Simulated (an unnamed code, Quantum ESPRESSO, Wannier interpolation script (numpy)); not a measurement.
**Mn3Sn: cost and accuracy of the Hall conductivities**

Cheaper and tighter settings are run for Mn3Sn. Which results move, and what do they cost?

Method: PBE, plane waves, spinors with spin–orbit coupling; Wannier interpolation on the unnamed code's states.

## (1) The starting structure

Symmetry: P6_3/mmc, No. 194, hexagonal system. The conventional cell has a = 5.670 Å, b = 5.670 Å, c = 4.530 Å, α = 90.00°, β = 90.00°, γ = 120.00°. Nearest to Mn lie 4 Sn at 2.79 to 2.84 Å and 8 Mn at 2.80 to 2.84 Å. Nearest to Sn lie 12 Mn at 2.79 to 2.84 Å. Farther neighbours are not listed.

The cell is taken from the Crystallography Open Database. 

## (2) The state with spin–orbit coupling, the unnamed code

Without spin–orbit coupling the Hall response sought here is lost, so the run uses two-component states. It also sets the energy scale for the windows of the Wannier step. With the coupling on, the direction of the moments lowers the symmetry and decides which components may be finite. A path through the zone is solved too, as a test for the model.

Starting order: inverse triangular A.

input.yaml

```yaml
crystal:
  lattice:
    - [5.67, 0.0, 0.0]
    - [-2.835, 4.9103640395, 0.0]
    - [0.0, 0.0, 4.53]
  atoms:
    - { symbol: Mn, position: [0.833, 0.666, 0.25], spin: 3.0, spin_axis: [0.0, -1.0, 0.0] }
    - { symbol: Mn, position: [0.167, 0.833, 0.75], spin: 3.0, spin_axis: [0.86602539, 0.50000003, 0.0] }
    - { symbol: Mn, position: [0.334, 0.167, 0.25], spin: 3.0, spin_axis: [-0.86602539, 0.50000003, 0.0] }
    - { symbol: Mn, position: [0.167, 0.334, 0.75], spin: 3.0, spin_axis: [0.0, -1.0, 0.0] }
    - { symbol: Mn, position: [0.833, 0.167, 0.25], spin: 3.0, spin_axis: [0.86602539, 0.50000003, 0.0] }
    - { symbol: Mn, position: [0.666, 0.833, 0.75], spin: 3.0, spin_axis: [-0.86602539, 0.50000003, 0.0] }
    - { symbol: Sn, position: [0.3333333333, 0.6666666667, 0.25] }
    - { symbol: Sn, position: [0.6666666667, 0.3333333333, 0.75] }
kpoints:
  mp_grid: { grid: [4, 4, 4] }
  band_path:
    path:
      - [0.0, 0.0, 0.0]
      - [0.5, 0.0, 0.0]
      - [0.3333333333, 0.3333333333, 0.0]
      - [0.0, 0.0, 0.0]
      - [0.0, 0.0, 0.5]
      - [0.5, 0.0, 0.5]
    npoints: 15
scf:
  occupations: { method: fermi_dirac, width: 0.05 }
  n_extra_bands: 76
  max_iter: 120
  lower_state_search: "off"
hamiltonian:
  xc: pbe
  pseudopotentials: { kind: nc_fr }
magnetization:
  noncollinear: true
  spin_orbit: true
basis:
  ecutwfc: 910.0
output:
  write_bands: true
  eigenvalues: true
checkpoint:
  write: ck
```

Command:

```
$ dft run input.yaml --threads 8 --pin off --max-ram 24576MiB --backend cpu --events-out ev --progress --plain --runs-dir out
```

Numbers of over 12 decimals in the logs are rounded to 6 here.

What it wrote:

```text
Warning: basis.ecutwfc = 910 eV is below the records' recommended 1306.14654 eV, and the density's cutoff is lower with it unless basis.ecutrho_ratio is high enough to keep the records' density cutoff: compare with a run at a higher cutoff
scf.n_extra_bands = 76 over 118 filled bands (N_el = 118.0): the run solves 194 bands
Engine: dft, aarch64-unknown-linux-gnu
Pseudopotentials: kind: nc_fr
[...]
k-point 0: bands = [... 114 lower, 14.6858, 15.2316, 15.2384, 15.9242, 15.9250, 16.2289, 16.3393, 16.3412, ... 72 higher]
  k-point 1: bands = [... 114 lower, 14.5569, 14.9404, 14.9432, 15.3271, 15.4103, 15.4107, 16.0400, 16.0407, ... 72 higher]
  k-point 2: bands = [... 114 lower, 14.3918, 14.3918, 15.0076, 15.0076, 15.0081, 15.0081, 15.8127, 15.8127, ... 72 higher]
  k-point 20: bands = [... 114 lower, 15.0279, 15.0279, 15.1915, 15.1915, 15.7866, 15.7866, 15.8698, 15.8698, ... 72 higher]
[key lines of the parts left out:]
SCF converged after 22 iterations
Magnetization: |M| = 0.0027 μB,  M = (-0.0000, -0.0027, -0.0000) μB
Free energy (F): -22064.812677 eV
Fermi energy:    15.517703 eV
```

Run time: 7.5 min. Hardware: 8 threads of Arm Neoverse V1, shared host; peak memory 9.6 GiB; 60 min of CPU time.

This step gave:

```yaml
fermi_energy: 15.52 eV
magnetization: 0 μB
```

The run ends non-collinear, in the typed pattern.

The cutoff lies under the one recommended for these potentials, to save time; total energies need not be converged at it.

## (3) The Wannier set

Hall sums need up to millions of k-points, far too many to solve directly. Wannier functions carry the Hamiltonian from a coarse mesh to any point. States in the frozen window are kept exactly on the mesh, and the wide outer window gives the s and p orbitals states to project on.

Trial orbitals: Mn 4s, Mn 4p, Mn 3d, Sn 5s and Sn 5p (124 spinor functions). The windows are counted from the Fermi energy of the run before: outer to 39.6 eV above it, frozen to 2.0 eV.

input.yaml, the sections that differ from step 2:

```yaml
kpoints:
  mp_grid: { grid: [4, 4, 4] }
checkpoint:
  read: ck
  post_process_only: true
output:
  wannier:
    kmesh: [3, 3, 3]
    projections:
      - { species: Mn, l: s, shell: 4 }
      - { species: Mn, l: p, shell: 4 }
      - { species: Mn, l: d, shell: 3 }
      - { species: Sn, l: s, shell: 5 }
      - { species: Sn, l: p, shell: 5 }
    seedname: w
    disentanglement:
      window: [4.83, 55.09]
      frozen_window: [4.83, 17.52]
      conv_tol: 1.0e-07
      mix: 0.5
    minimise: true
    stability_check: false
    conv_tol: 1.0e-05
    max_iter: 1500
    write_tb: true
    ahc: { kmesh: [9, 9, 9], sigma_tolerance_s_per_cm: 10.0 }
# crystal, scf, hamiltonian, magnetization, basis: as in step 2
```

What it wrote:

```text
Warning: basis.ecutwfc = 910 eV is below the records' recommended 1306.14654 eV, and the density's cutoff is lower with it unless basis.ecutrho_ratio is high enough to keep the records' density cutoff: compare with a run at a higher cutoff
Mn: the file doesn't list 4p, so it is added from the neutral free atom
scf.n_extra_bands = 76 over 118 filled bands (N_el = 118.0): the run solves 194 bands
Engine: dft, aarch64-unknown-linux-gnu
[...]
Error: <dir> MLWF gauge products (tight-binding model / AHC scan) refused: spread minimisation did not converge (1500 line searches; its last line searches changed the spread by 4.2e-5 Å² at most; in the .spreads.toml file omega_d_ang2 is 4.789e-4 of an omega_total_ang2 of 9.587e1) — output.wannier.max_iter raises the budget of line searches: a rerun under a larger one that converges, or whose omega_d_ang2 + omega_od [...]
[key lines of the parts left out:]
Magnetization: |M| = 0.0027 μB,  M = (-0.0000, -0.0027, -0.0000) μB
Free energy (F): -22064.812677 eV
Fermi energy:    15.517703 eV
```

Run time: 28 min. Hardware: 8 threads; peak memory 17 GiB.

The run ended with an error.

The program's message: “Error: <dir> MLWF gauge products (tight-binding model / AHC scan) refused: spread minimisation did not converge (1500 line searches; its last line searches changed the spread by 4.2e-5 Å² at most; in …”

The step ended without the program's own results. The overlaps were written before that, so the next step builds its model from them.

## (4) Sums over the zone

The Berry curvature peaks sharply where spin–orbit coupling splits states near the Fermi energy, so the sum is repeated on finer meshes, and a temperature smooths the occupation step.

A script picks the subspace from the projections, lowers the spread by a short descent, and takes spin and orbital operators from the orthonormalised projections. Pairs of states closer than 0.02 eV are damped in the spin and orbital sums (the key broadening serves the optics alone). Meshes are rounded to multiples of the Wannier mesh, and the results are averaged over the point group, which imposes its zeros and equalities. The tops of the windows are set anew from the energies on the Wannier mesh. The key l_leaves_out drops the listed p shells from the orbital operator. Vectors are given as (σ_yz, σ_zx, σ_xy). The axis is that of the majority spin, which the programs print as a positive magnetization (up less down electrons); the magnetic moment of electrons points against their spin, so papers that count along it give the other sign.

berry.in

```
seed = w
model = projections
fermi_energy = 15.51770
temperature = 300
threads = 8
electrons = 50
moments = -0.000 -3.036 -0.000  2.629 1.517 0.000  -2.629 1.517 0.000  -0.000 -3.036 -0.000  2.629 1.517 0.000  -2.629 1.517 0.000  0.000 0.000 0.000  0.000 0.000 0.000
meshes = 15 15 15  30 30 30  45 45 45
reduce_mesh = true
outer_window = 4.83 54.20
frozen_window = 4.83 17.52
subspace_iterations = 15
spread_steps = 150
start = atomic
l_leaves_out = 7 8 9 10 11 12  # p shells of the metals
broadening = 0.1
plane = -0.5 -0.5 -0.0  1 0 0  0 1 0
plane_points = 61
node_window = 0.2
node_mesh = 10
tight_binding_limit = true
bands_file = bands.tsv
path = 0 0 0  0.5 0 0  0.33333333 0.33333333 0  0 0 0  0 0 0.5  0.5 0 0.5
check_window = 1.5
```

Command:

```
$ python berry.py berry.in
```

What it wrote:

```text
Wannier interpolation of Berry-phase quantities

 bands 334, functions 124, k-points 27 (3 3 3), neighbours 8
 states in the outer window: 253 to 264; frozen: 67 to 75
 subspace: Omega_I = 87.2507 A^2 after 15 iterations; least singular value of the projections 1.15e-01; spread descent 150 steps; share on the trial orbitals 0.9859
 total spread 113.6063 A^2
   n      centre (A)                     spread (A^2)
   1    2.7078    2.7870    0.8468     0.9599
   2    2.7064    2.7901    1.4117     0.9552
   3   -1.9702    4.4440    3.5592     1.0258
   4   -1.9702    4.4440    3.2358     1.0258
   5    0.8651    0.4660    0.9709     1.0247
   6    0.8651    0.4660    1.2942     1.0247
[...]
sums are averaged over 8 operations of the point group (4 with time reversal)
 Fermi level of the model for 50 electrons at 300 K: 15.5500 eV (+32 meV from the typed one)

 bands on the path within 1.5 eV of the Fermi level: miss against the run's own, r.m.s. 7.3 meV, largest 48 meV (4134 levels)
 model ready after 235 s

 anomalous Hall conductivity at the Fermi level (S/cm)
   mesh            T = 0: yz          zx          xy    |  T: yz          zx          xy       seconds   points summed
   15   15   15          0.0        83.1         0.0  |         0.0       134.1         0.0      32.3      3375
   30   30   30          0.0       116.4         0.0  |         0.0       178.7         0.0      47.4      5022
   45   45   45          0.0       102.0         0.0  |         0.0       158.6         0.0     126.4     13824
 mesh 15 15 15: spin Hall z:xy x:yz y:zx      26.2     -94.4     -70.3; orbital    1549.0    2219.5    1665.3; Nernst   0.000   0.064   0.000
 mesh 30 30 30: spin Hall z:xy x:yz y:zx      20.1     -77.9     -71.5; orbital    1545.6    2220.1    1668.6; Nernst   0.000   1.024   0.000
 mesh 45 45 45: spin Hall z:xy x:yz y:zx      19.3     -70.6     -71.1; orbital    1544.6    2220.5    1668.2; Nernst   0.000   0.723   0.000
 without the off-diagonal position elements, mesh 30 30 30, at T:         0.0       180.4         0.0
 largest part removed by the averaging on the shifted mesh 15 15 15 (noise of model and mesh): ahc 35, shc 8, ohc 8

 at the Fermi level, T = 300 K: states below 49.999, density of states 3.249 /eV a cell
 anomalous Nernst conductivity yz zx xy (A/(m K)):     0.000     0.723     0.000
 plasma energies xx yy zz (eV):    1.839    1.837    2.308
 spin moment of the model (muB):    0.000   -0.001    0.000
 orbital moment about the atoms (muB):   0.0000  -0.0135   0.0000
 spin Hall conductivity ((hbar/e) S/cm); rows current, columns field
   x         0.0        0.0        0.0
             0.0        0.0      -70.6
             0.0       61.3        0.0
   y         0.0        0.0       67.9
             0.0        0.0        0.0
           -71.1        0.0        0.0
   z         0.0       19.3        0.0
           -11.0        0.0        0.0
             0.0        0.0        0.0
 orbital (atom-centred) Hall conductivity ((hbar/e) S/cm); rows current, columns field
   x         0.0        0.0        0.0
             0.0        0.0     2220.5
             0.0    -1675.8        0.0
   y         0.0        0.0    -2215.7
             0.0        0.0        0.0
          1668.2        0.0        0.0
   z         0.0     1544.6        0.0
         -1543.9        0.0        0.0
             0.0        0.0        0.0
[...]
curvature map on 61 x 61 points: largest |Omega| x y z (A^2)       14.4       28.2        0.6

 touching points of neighbouring bands within 0.2 eV: 40 found (110 s; the search isn't exhaustive)
    k (fractional)              lower band  E-EF (eV)  Chern number
  -0.4886  -0.4915   0.2116       49      -0.109 line or unresolved
   0.0789   0.1704  -0.4977       51      -0.123 line or unresolved
   0.3979  -0.3753  -0.2830       49      -0.098 line or unresolved
   0.4304   0.4321  -0.1855       49      -0.132       +1
  -0.4659   0.4610  -0.4985       49      -0.188 line or unresolved
  -0.4780   0.0027  -0.1499       48      -0.144 line or unresolved
  -0.4931  -0.4896  -0.2095       49      -0.109 line or unresolved
   0.4714   0.0474   0.0650       48      -0.159 line or unresolved
  -0.0160   0.4903  -0.0893       48      -0.157 line or unresolved
   0.2267  -0.4916  -0.0147       50       0.179 line or unresolved
  -0.0595  -0.4731   0.0702       48      -0.162 line or unresolved
   0.4121   0.4133   0.1866       49      -0.158       +1
  -0.1310  -0.1300  -0.4935       51      -0.096 line or unresolved
   0.3964  -0.3745   0.2833       49      -0.098 line or unresolved
  -0.4940   0.2488  -0.0152       50       0.179 line or unresolved
  -0.3935   0.4108  -0.0605       50       0.098 line or unresolved
  -0.4039   0.0219  -0.2804       49      -0.096 line or unresolved
   0.1481  -0.4975   0.0002       51       0.195       +1
  -0.4642   0.0239   0.2524       49      -0.096 line or unresolved
   0.0109   0.4970   0.2025       49      -0.112 line or unresolved
  -0.3970   0.3753  -0.2826       49      -0.097 line or unresolved
  -0.1279  -0.1267  -0.3732       51      -0.113 line or unresolved
   0.3968   0.0079   0.0429       50       0.094 line or unresolved
  -0.0038  -0.4987  -0.1960       49      -0.115 line or unresolved
  -0.4047   0.0219   0.2802       49      -0.096 line or unresolved
   0.0126  -0.4487   0.0004       51       0.167 line or unresolved
   0.4298  -0.2147   0.1132       50       0.160 line or unresolved
  -0.0098   0.4187   0.1432       50       0.055 line or unresolved
   0.4662  -0.0233   0.2490       49      -0.096 line or unresolved
  -0.2197  -0.2717   0.0055       50       0.178 line or unresolved
   0.0152  -0.3078  -0.1596       50       0.112 line or unresolved
  -0.1266  -0.1250   0.3717       51      -0.120 line or unresolved
  -0.1458   0.4970   0.0002       51       0.194       -1
  -0.2354  -0.0747  -0.1494       50       0.143 line or unresolved
  -0.0595   0.4282   0.0521       50       0.108 line or unresolved
  -0.0145  -0.2896   0.1593       50       0.116 line or unresolved
  -0.3449   0.1724  -0.3013       51       0.116 line or unresolved
  -0.3205  -0.4233   0.0000       50       0.117 line or unresolved
  -0.2301  -0.0825   0.1499       50       0.143 line or unresolved
   0.1926  -0.3562   0.1390       50       0.153 line or unresolved

 done after 672 s
```

It took 11 min on 8 threads; peak memory 1.9 GiB; 41 min of CPU time.

Counting electrons on the dense mesh moves the Fermi energy by +32 meV from the typed one; the mesh and smearing of the self-consistent run and the miss of the model all enter. All sums of the script use the moved value.

The model follows the run's bands within 1.5 eV of the Fermi energy to 7.3 meV r.m.s. and 48 meV at worst, inside the 50 and 400 meV that were set as limits.

On the meshes from coarse to fine the Hall conductivity along the Hall vector at 300 K reads 134, 179 and 159 S/cm. The last step changes it by about 13 %, so the sum is not converged.

T = 300 K, mesh [45, 45, 45]. The anomalous Hall conductivity, zx by shift of the Fermi energy, zero at the neutral filling:

| shift of the Fermi energy (eV) | anomalous Hall conductivity, zx (S/cm) |
| --- | --- |
| -1.50 | -310 |
| -1.40 | -195 |
| -1.30 | 46.7 |
| -1.20 | -195 |
| -1.10 | -65.1 |
| -1.00 | -55.8 |
| -0.90 | 213 |
| -0.80 | 117 |
| -0.65 | 272 |
| -0.55 | 214 |
| -0.45 | 296 |
| -0.35 | 343 |
| -0.25 | 294 |
| -0.15 | 75.9 |
| -0.05 | 235 |
| 0.00 | 159 |
| 0.05 | 141 |
| 0.15 | 120 |
| 0.25 | 169 |
| 0.35 | 276 |
| 0.45 | 119 |
| 0.55 | -280 |
| 0.65 | -99.7 |
| 0.80 | 208 |
| 0.90 | 86.5 |
| 1.00 | -146 |
| 1.10 | -454 |
| 1.20 | -797 |
| 1.30 | -887 |
| 1.40 | -237 |
| 1.50 | 76.5 |

## (5) SCF on spinors, the unnamed code

The chain is run anew with the cutoff, the self-consistent mesh and the top of the frozen window raised together, so their effects aren't told apart.

Starting order: inverse triangular A.

input.yaml, the sections that differ from step 3:

```yaml
kpoints:
  mp_grid: { grid: [4, 4, 5] }
  band_path:
    path:
      - [0.0, 0.0, 0.0]
      - [0.5, 0.0, 0.0]
      - [0.3333333333, 0.3333333333, 0.0]
      - [0.0, 0.0, 0.0]
      - [0.0, 0.0, 0.5]
      - [0.5, 0.0, 0.5]
    npoints: 15
basis:
  ecutwfc: 1040.0
output:
  write_bands: true
  eigenvalues: true
checkpoint:
  write: ck
# crystal, scf, hamiltonian, magnetization: as in step 3
```

Command:

```
$ dft run input.yaml --threads 8 --pin off --max-ram 24576MiB --backend cpu --events-out ev --progress --plain --runs-dir out
```

What it wrote:

```text
[...]
Crystal: 8 atoms, lattice volume = 126.123 Å³
Basis set: ecut = 1040 eV, 9581 PW (Γ)
Bands: 194, of which v1, the nominal top of the filled ones, is band 118 counted from 1 (117 counted from 0)
Symmetry: 4 space group operations + 4 with time reversal
[...]
k-points: 21 of 80 (time reversal used)
[...]
k-point 0: bands = [... 114 lower, 14.6761, 15.2213, 15.2281, 15.9142, 15.9149, 16.2408, 16.3400, 16.3420, ... 72 higher]
  k-point 1: bands = [... 114 lower, 14.5838, 15.0337, 15.0379, 15.5494, 15.5506, 15.6072, 16.1397, 16.1398, ... 72 higher]
  k-point 2: bands = [... 114 lower, 14.4448, 14.5310, 14.9195, 14.9198, 15.0769, 15.0774, 15.7234, 15.7244, ... 72 higher]
  k-point 20: bands = [... 114 lower, 14.9729, 15.0722, 15.2233, 15.3005, 15.7443, 15.8465, 15.8663, 15.9663, ... 72 higher]
[key lines of the parts left out:]
SCF converged after 18 iterations
Magnetization: |M| = 0.0022 μB,  M = (+0.0000, -0.0022, -0.0000) μB
Free energy (F): -22068.007288 eV
Fermi energy:    15.540213 eV
```

Run time: 8.4 min. Hardware: 8 threads; peak memory 11 GiB; 67 min of CPU time.

Numbers from this step:

```yaml
fermi_energy: 15.54 eV
magnetization: 0 μB
```

The run ends non-collinear, in the typed pattern.

Against the run before, the free energy moves by -399 meV an atom.

## (6) The Wannier set

The Wannier step is made anew for this run.

Trial orbitals: Mn 4s, Mn 4p, Mn 3d, Sn 5s and Sn 5p (124 spinor functions). The windows are counted from the Fermi energy of the run before: outer to 39.6 eV above it, frozen to 3.0 eV.

input.yaml, the sections that differ from step 5:

```yaml
kpoints:
  mp_grid: { grid: [4, 4, 5] }
checkpoint:
  read: ck
  post_process_only: true
output:
  wannier:
    kmesh: [3, 3, 3]
    projections:
      - { species: Mn, l: s, shell: 4 }
      - { species: Mn, l: p, shell: 4 }
      - { species: Mn, l: d, shell: 3 }
      - { species: Sn, l: s, shell: 5 }
      - { species: Sn, l: p, shell: 5 }
    seedname: w
    disentanglement: { window: [4.83, 55.11], frozen_window: [4.83, 18.54] }
# crystal, scf, hamiltonian, magnetization, basis: as in step 5
```

What it wrote:

```text
[...]
Mn: the file doesn't list 4p, so it is added from the neutral free atom
[...]
Crystal: 8 atoms, lattice volume = 126.123 Å³
Basis set: ecut = 1040 eV, 9581 PW (Γ)
Bands: 194, of which v1, the nominal top of the filled ones, is band 118 counted from 1 (117 counted from 0)
Symmetry: 4 space group operations + 4 with time reversal
[...]
k-points: 21 of 80 (time reversal used)
[...]
--- Band table (eV; the first three rows and the last of 21) ---
  k-point 0: bands = [... 114 lower, 14.6761, 15.2213, 15.2281, 15.9142, 15.9149, 16.2408, 16.3400, 16.3420, ... 72 higher]
  k-point 1: bands = [... 114 lower, 14.5838, 15.0337, 15.0379, 15.5494, 15.5506, 15.6072, 16.1397, 16.1398, ... 72 higher]
  k-point 2: bands = [... 114 lower, 14.4448, 14.5310, 14.9195, 14.9198, 15.0769, 15.0774, 15.7234, 15.7244, ... 72 higher]
  k-point 20: bands = [... 114 lower, 14.9729, 15.0722, 15.2233, 15.3005, 15.7443, 15.8465, 15.8663, 15.9663, ... 72 higher]
[key lines of the parts left out:]
Magnetization: |M| = 0.0022 μB,  M = (-0.0000, -0.0022, -0.0000) μB
Free energy (F): -22068.007288 eV
Fermi energy:    15.540213 eV
```

Wall time 30 min (8 threads); peak memory 15 GiB; 3.8 h of CPU time.

The run wrote the overlaps, projections and energies for the next step.

[end of part 1 of 2]

[Logs and program files are shortened in this print: banners, set-up blocks, solver, clock and traceback lines can be left out without a mark of their own.]

[Logs are printed without paths, hosts, clocks, repeated set-up lines and the standing remarks that a program may print on its own settings, such as how far it seeks lower states.]

[Hosts, paths, dates, database ids (printed as entryN), source tags and the programs' standing remarks are cut or masked in the printed files.]

[Where a cell is said to come from a database of computed structures, the database is the Materials Project.]

[Lattice constants of own cells that a recipe calls measured were typed without a cited source.]

[This study's Quantum ESPRESSO runs used version 7.5.]
